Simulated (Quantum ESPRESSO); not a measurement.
# Collinear magnetic orders of CaMn2As2 with Quantum ESPRESSO, part 2 of 2

Aim: find out which collinear order of CaMn2As2 costs least.

Quantum ESPRESSO 7.5; PBE; plane waves with GBRV 1.5 PBE potentials, no spin-orbit coupling.

So far, absolute magnetization (μB): step 2 (run 1 (ferro ++)) 5.97.

## (3) Run 2 (antiferro +−)

File pw.in:

```
&CONTROL
  calculation = 'scf'
  prefix = 'pwscf'
  outdir = './tmp'
  pseudo_dir = './pseudo'
  disk_io = 'nowf'
  tprnfor = .true.
  tstress = .true.
/
&SYSTEM
  ibrav = 0
  celldm(1) = 8
  nat = 5
  ntyp = 4
  ecutwfc = 40
  ecutrho = 280
  nbnd = 34
  occupations = 'smearing'
  smearing = 'fd'
  degauss = 0.00999582
  nspin = 2
  starting_magnetization(1) = 0
  starting_magnetization(2) = 0.2333
  starting_magnetization(3) = -0.2333
  starting_magnetization(4) = 0
/
&ELECTRONS
  conv_thr = 1d-08
  electron_maxstep = 150
  mixing_beta = 0.3
/
ATOMIC_SPECIES
Ca     40.0780 ca_pbe_v1.uspp.F.UPF
Mn1    54.9380 mn_pbe_v1.5.uspp.F.UPF
Mn2    54.9380 mn_pbe_v1.5.uspp.F.UPF
As     74.9216 as_pbe_v1.uspp.F.UPF
CELL_PARAMETERS alat
   0.9449428353769    0.0000000000000    0.0000000000000
  -0.4724714177002    0.8183445005569    0.0000000000000
   0.0000000000000    0.0000000000000    1.6524556556542
ATOMIC_POSITIONS crystal
Ca      0.0000000000    0.0000000000    0.0000000000
Mn1     0.3333333300    0.6666666700    0.6158690000
Mn2     0.6666666700    0.3333333300    0.3841310000
As      0.6666666700    0.3333333300    0.7290990000
As      0.3333333300    0.6666666700    0.2709010000
K_POINTS automatic
8 8 4 0 0 0
```

Command:

```bash
> OMP_NUM_THREADS=1 mpirun -n 2 pw.x -nk 2 -in pw.in > pw.out
```

The log of the run:

```text
[banner, memory and clock lines left out]
Program PWSCF v.7.5 starts

     Message from routine setup:
     using ibrav=0 with symmetry is DISCOURAGED, use correct ibrav instead

     bravais-lattice index     =            0
     lattice parameter (alat)  =       8.0000  a.u.
     unit-cell volume          =     654.2466 (a.u.)^3
     number of atoms/cell      =            5
     number of atomic types    =            4
     number of electrons       =        50.00
     number of Kohn-Sham states=           34
     kinetic-energy cutoff     =      40.0000  Ry
     charge density cutoff     =     280.0000  Ry
     scf convergence threshold =      1.0E-08
     mixing beta               =       0.3000
     number of iterations used =            8  plain     mixing
     Exchange-correlation= SLA  PW   PBE  PBE
                           (   1   4   3   4   0   0   0)

     celldm(1)=   8.000000  celldm(2)=   0.000000  celldm(3)=   0.000000
     celldm(4)=   0.000000  celldm(5)=   0.000000  celldm(6)=   0.000000

     crystal axes: (cart. coord. in units of alat)
               a(1) = (   0.944943   0.000000   0.000000 )
               a(2) = (  -0.472471   0.818345   0.000000 )
               a(3) = (   0.000000   0.000000   1.652456 )

     reciprocal axes: (cart. coord. in units 2 pi/alat)
               b(1) = (  1.058265  0.610990 -0.000000 )
               b(2) = (  0.000000  1.221979  0.000000 )
               b(3) = (  0.000000 -0.000000  0.605160 )

     PseudoPot. # 1 for Ca read from file:
     ca_pbe_v1.uspp.F.UPF
     Pseudo is Ultrasoft + core correction, Zval = 10.0

     PseudoPot. # 2 for Mn read from file:
     mn_pbe_v1.5.uspp.F.UPF
     Pseudo is Ultrasoft + core correction, Zval = 15.0

     PseudoPot. # 3 for Mn read from file:
     mn_pbe_v1.5.uspp.F.UPF
     Pseudo is Ultrasoft + core correction, Zval = 15.0

     PseudoPot. # 4 for As read from file:
     as_pbe_v1.uspp.F.UPF
     Pseudo is Ultrasoft + core correction, Zval =  5.0

     atomic species   valence    mass     pseudopotential
     Ca               10.00    40.07800     Ca( 1.00)
     Mn1              15.00    54.93800     Mn( 1.00)
     Mn2              15.00    54.93800     Mn( 1.00)
     As                5.00    74.92160     As( 1.00)

     Starting magnetic structure
     atomic species   magnetization
     Ca              0.000
     Mn1             0.233
     Mn2            -0.233
     As              0.000

      6 Sym. Ops. (no inversion) found

   Cartesian axes

     site n.     atom                  positions (alat units)
         1        Ca     tau(   1) = (   0.0000000   0.0000000   0.0000000  )
         2        Mn1    tau(   2) = (  -0.0000000   0.5455630   1.0176962  )
         3        Mn2    tau(   3) = (   0.4724714   0.2727815   0.6347594  )
         4        As     tau(   4) = (   0.4724714   0.2727815   1.2048038  )
         5        As     tau(   5) = (  -0.0000000   0.5455630   0.4476519  )

     number of k points=    35  Fermi-Dirac smearing, width (Ry)=  0.0100
                       cart. coord. in units 2pi/alat
        k(    1) = (   0.0000000   0.0000000   0.0000000), wk =   0.0039062
        k(    2) = (   0.0000000   0.0000000   0.1512900), wk =   0.0078125
        k(    3) = (   0.0000000   0.0000000  -0.3025800), wk =   0.0039062
        k(    4) = (   0.0000000   0.1527474   0.0000000), wk =   0.0234375
        k(    5) = (   0.0000000   0.1527474   0.1512900), wk =   0.0234375
        [... 30 further k-points ...]

     Dense  grid:    51725 G-vectors     FFT dimensions: (  45,  45,  72)

     Smooth grid:    22385 G-vectors     FFT dimensions: (  32,  32,  54)

     Check: negative core charge=   -0.000021
     Generating pointlists ...
     new r_m :   0.2911 (alat units)  2.3289 (a.u.) for type    1
     new r_m :   0.2351 (alat units)  1.8811 (a.u.) for type    2
     new r_m :   0.2351 (alat units)  1.8811 (a.u.) for type    3
     new r_m :   0.2351 (alat units)  1.8811 (a.u.) for type    4

     Initial potential from superposition of free atoms

     starting charge      48.9939, renormalised to      50.0000
     Starting wfcs are   44 randomized atomic wfcs

     Self-consistent Calculation

     iteration #  1     ecut=    40.00 Ry     beta= 0.30
     Davidson diagonalization with overlap
     ethr =  1.00E-02,  avg # of iterations =  2.0

     total energy              =    -577.83582330 Ry
     estimated scf accuracy    <       1.16645050 Ry

     total magnetization       =     0.00 Bohr mag/cell
     absolute magnetization    =     6.74 Bohr mag/cell

     iteration #  2     ecut=    40.00 Ry     beta= 0.30
     Davidson diagonalization with overlap
     ethr =  2.33E-03,  avg # of iterations =  2.1

     total energy              =    -577.95311308 Ry
     estimated scf accuracy    <       0.71659080 Ry

     total magnetization       =    -0.00 Bohr mag/cell
     absolute magnetization    =     6.43 Bohr mag/cell

     [... further iterations left out ...]

     iteration # 14     ecut=    40.00 Ry     beta= 0.30
     Davidson diagonalization with overlap
     ethr =  3.01E-10,  avg # of iterations =  4.6

     total energy              =    -578.09293023 Ry
     estimated scf accuracy    <       0.00000006 Ry

     total magnetization       =    -0.00 Bohr mag/cell
     absolute magnetization    =     7.31 Bohr mag/cell

     iteration # 15     ecut=    40.00 Ry     beta= 0.30
     Davidson diagonalization with overlap
     ethr =  1.17E-10,  avg # of iterations =  2.4

     Magnetic moment per site  (integrated on atomic sphere of radius R)
     atom   1 (R=0.291)  charge=  8.3939  magn= -0.0000
     atom   2 (R=0.235)  charge= 13.0799  magn=  3.1635
     atom   3 (R=0.235)  charge= 13.0799  magn= -3.1635
     atom   4 (R=0.235)  charge=  2.7087  magn= -0.0177
     atom   5 (R=0.235)  charge=  2.7087  magn=  0.0177

     End of self-consistent calculation

     [... lines left out ...]
     the Fermi energy is    10.0788 ev

!    total energy              =    -578.09293025 Ry
     estimated scf accuracy    <          6.6E-09 Ry
     smearing contrib. (-TS)   =      -0.01092553 Ry
     internal energy E=F+TS    =    -578.08200472 Ry

     The total energy is F=E-TS. E is the sum of the following terms:
     one-electron contribution =    -352.45934204 Ry
     hartree contribution      =     193.09159493 Ry
     xc contribution           =    -128.63976792 Ry
     ewald contribution        =    -290.07448969 Ry

     total magnetization       =    -0.00 Bohr mag/cell
     absolute magnetization    =     7.31 Bohr mag/cell

     convergence has been achieved in  15 iterations

     Forces acting on atoms (cartesian axes, Ry/au):

     atom    1 type  1   force =     0.00000000    0.00000000    0.00000937
     atom    2 type  2   force =     0.00000000   -0.00000000   -0.00793309
     atom    3 type  3   force =     0.00000000   -0.00000000    0.00792652
     atom    4 type  4   force =     0.00000000    0.00000000    0.01604876
     atom    5 type  4   force =     0.00000000    0.00000000   -0.01605156

     Total force =     0.025318     Total SCF correction =     0.000259

     Computing stress (Cartesian axis) and pressure

          total   stress  (Ry/bohr**3)                   (kbar)     P=       46.72
   0.00040000   0.00000000   0.00000000           58.84        0.00        0.00
   0.00000000   0.00040000   0.00000000            0.00       58.84        0.00
   0.00000000   0.00000000   0.00015274            0.00        0.00       22.47
```

It took 96 s on 2 MPI ranks of Arm Neoverse V2, shared host; peak memory 0.43 GiB.

Spin moment in the atom's sphere by atom:

```
atom  spin moment in the atom's sphere (μB)
 Ca1                                   0.00
 Mn2                                   3.16
 Mn3                                  -3.16
 As4                                  -0.02
 As5                                   0.02
```

Read from the output:

| Item | Value |
| --- | --- |
| smearing term TS | 0.1486 eV |
| pressure | 4.672 GPa |
| magnetization | 0 μB |
| absolute magnetization | 7.307 μB |
| final state | antiferromagnetic |

Spin density in the ac plane at fractional y = 0.333, with atoms of Mn and As within 0.2 Å of it.

Ten even steps from '0' (-4.9 e/Å³) to '9' (0.1 e/Å³), each cell a mean:
```
99999999999999
99999999999999
99999999999999
99999999999999
99999999999999
99999999999999
99999999999999
99999999999999
99999999999999
99999999999999
99999999999999
99999999999999
99999999878999
99999998424899
99999997102799
99999998435899
99999999888999
99999999999999
99999999999999
99999999999999
99999999999999
99999999999999
99999999999999
99999999999999
```
Columns run along a (4.0 Å), rows up along c (7.0 Å). Atoms in or near the plane, at fractional coordinates: Mn at (0.67, 0.38), As at (0.67, 0.73).

Valence density in the ac plane at fractional y = 0.333, with atoms of Mn and As within 0.2 Å of it. It is the smooth field of the valence electrons, not physical close to the nuclei.

Values in e/Å³, 24 rows by 14 columns, each cell a mean:
```
 0  0  0  0  0  0  0  0  0  0  0  0  0  0
 0  0  0  0  0  0  0  0  0  0  0  0  0  0
 0  0  0  0  0  0  0  0  0  0  0  0  0  0
 0  0  0  0  0  0  0  0  1  1  1  0  0  0
 0  0  0  0  0  0  0  1  0  0  0  1  0  0
 0  0  0  0  0  0  1  0  0  1  0  0  1  0
 0  0  0  0  0  0  1  0  1  2  1  0  1  0
 0  0  0  0  0  0  1  1  0  0  0  1  1  0
 0  0  0  0  0  0  0  1  1  1  1  1  0  0
 0  0  0  0  0  0  0  0  1  1  1  0  0  0
 0  0  0  0  0  0  0  0  0  0  0  0  0  0
 0  0  0  0  0  0  0  0  1  1  1  0  0  0
 0  0  0  0  0  0  0  1  4  6  4  1  0  0
 0  0  0  0  0  0  1  3 13 17 12  3  1  0
 0  0  0  0  0  0  1  5 17 11 17  5  1  0
 0  0  0  0  0  0  1  3 12 16 12  3  1  0
 0  0  0  0  0  0  0  1  3  4  2  1  0  0
 0  0  0  0  0  0  0  0  1  1  1  0  0  0
 0  0  0  0  0  0  0  0  0  0  0  0  0  0
 0  0  0  0  0  0  0  0  0  0  0  0  0  0
 0  0  0  0  0  0  0  0  0  0  0  0  0  0
 0  0  0  0  0  0  0  0  0  0  0  0  0  0
 0  0  0  0  0  0  0  0  0  0  0  0  0  0
 0  0  0  0  0  0  0  0  0  0  0  0  0  0
```
Columns run along a (4.0 Å), rows up along c (7.0 Å). Atoms in or near the plane, at fractional coordinates: Mn at (0.67, 0.38), As at (0.67, 0.73).

## (4) Run 3 (no spin polarisation)

Changes to pw.in since step 3:

```diff
@@ -13,3 +13,3 @@
   nat = 5
-  ntyp = 4
+  ntyp = 3
   ecutwfc = 40
@@ -20,7 +20,2 @@
   degauss = 0.00999582
-  nspin = 2
-  starting_magnetization(1) = 0
-  starting_magnetization(2) = 0.2333
-  starting_magnetization(3) = -0.2333
-  starting_magnetization(4) = 0
 /
@@ -33,4 +28,3 @@
 Ca     40.0780 ca_pbe_v1.uspp.F.UPF
-Mn1    54.9380 mn_pbe_v1.5.uspp.F.UPF
-Mn2    54.9380 mn_pbe_v1.5.uspp.F.UPF
+Mn     54.9380 mn_pbe_v1.5.uspp.F.UPF
 As     74.9216 as_pbe_v1.uspp.F.UPF
@@ -42,4 +36,4 @@
 Ca      0.0000000000    0.0000000000    0.0000000000
-Mn1     0.3333333300    0.6666666700    0.6158690000
-Mn2     0.6666666700    0.3333333300    0.3841310000
+Mn      0.3333333300    0.6666666700    0.6158690000
+Mn      0.6666666700    0.3333333300    0.3841310000
 As      0.6666666700    0.3333333300    0.7290990000
```

The log of the run:

```text
     [... lines left out ...]
Program PWSCF v.7.5 starts
     [... lines left out ...]
     number of atoms/cell      =            5
     [... lines left out ...]
     number of electrons       =        50.00
     number of Kohn-Sham states=           34
     kinetic-energy cutoff     =      40.0000  Ry
     charge density cutoff     =     280.0000  Ry
     scf convergence threshold =      1.0E-08
     [... lines left out ...]
     12 Sym. Ops., with inversion, found
     [... lines left out ...]
     number of k points=    35  Fermi-Dirac smearing, width (Ry)=  0.0100
     [... lines left out ...]
     iteration # 12     ecut=    40.00 Ry     beta= 0.30
     [... lines left out ...]
     the Fermi energy is     9.7384 ev
!    total energy              =    -578.00173151 Ry
     estimated scf accuracy    <          8.5E-09 Ry
     smearing contrib. (-TS)   =      -0.03415084 Ry
     [... lines left out ...]
     convergence has been achieved in  12 iterations
     [... lines left out ...]
     Total force =     0.059121     Total SCF correction =     0.000378
     [... lines left out ...]
          total   stress  (Ry/bohr**3)                   (kbar)     P=      -64.20
     [... lines left out ...]
```

The job ended after 43 s (2 MPI ranks; peak memory 0.35 GiB).

This step gave:

```yaml
smearing_term_ts: 0.4646 eV
pressure: -6.420 GPa
final_state: non-magnetic (no spin polarisation)
```

## (5) The states side by side

An order is kept where moments of 0.15 μB or more survive with the typed signs; meshes match where a doubled cell samples the same k points as the first cell.

Orders:

```
               start        final state  typed order kept  energy over the lowest (meV a seeded atom)  largest site moment (μB)  net moment (μB a cell of the first run)  mesh matched  CPU time (s)
            ferro ++      ferromagnetic               yes                                       196.1                     2.578                                    5.374           yes         188.2
        antiferro +-  antiferromagnetic               yes                                           0                     3.164                                        0           yes         192.2
no spin polarisation       non-magnetic                 -                                       620.4                         0                                        0           yes         86.23
```

## (6) What came out

| Property | Result |
| --- | --- |
| lowest state found | antiferromagnetic (from antiferro +-) |
| largest site moment | 3.16 μB |
| next state with moments | ferromagnetic, 196 meV a seeded atom higher |
| state without moments | 620 meV a seeded atom higher |

**Reading.** This is the lowest of 3 collinear or spinless starts, no proof of the ground state. Energies are free energies at an electronic temperature of 1580 K, which lowers moments and differences where the moments are itinerant.

[Logs and program files are shortened in this print: banners, set-up blocks, solver, clock and traceback lines can be left out without a mark of their own.]

[Logs are printed without paths, hosts, clocks, repeated set-up lines and the standing remarks that a program may print on its own settings, such as how far it seeks lower states.]

[Hosts, paths, dates, database ids (printed as entryN), source tags and the programs' standing remarks are cut or masked in the printed files.]

[Where a cell is said to come from a database of computed structures, the database is the Materials Project.]
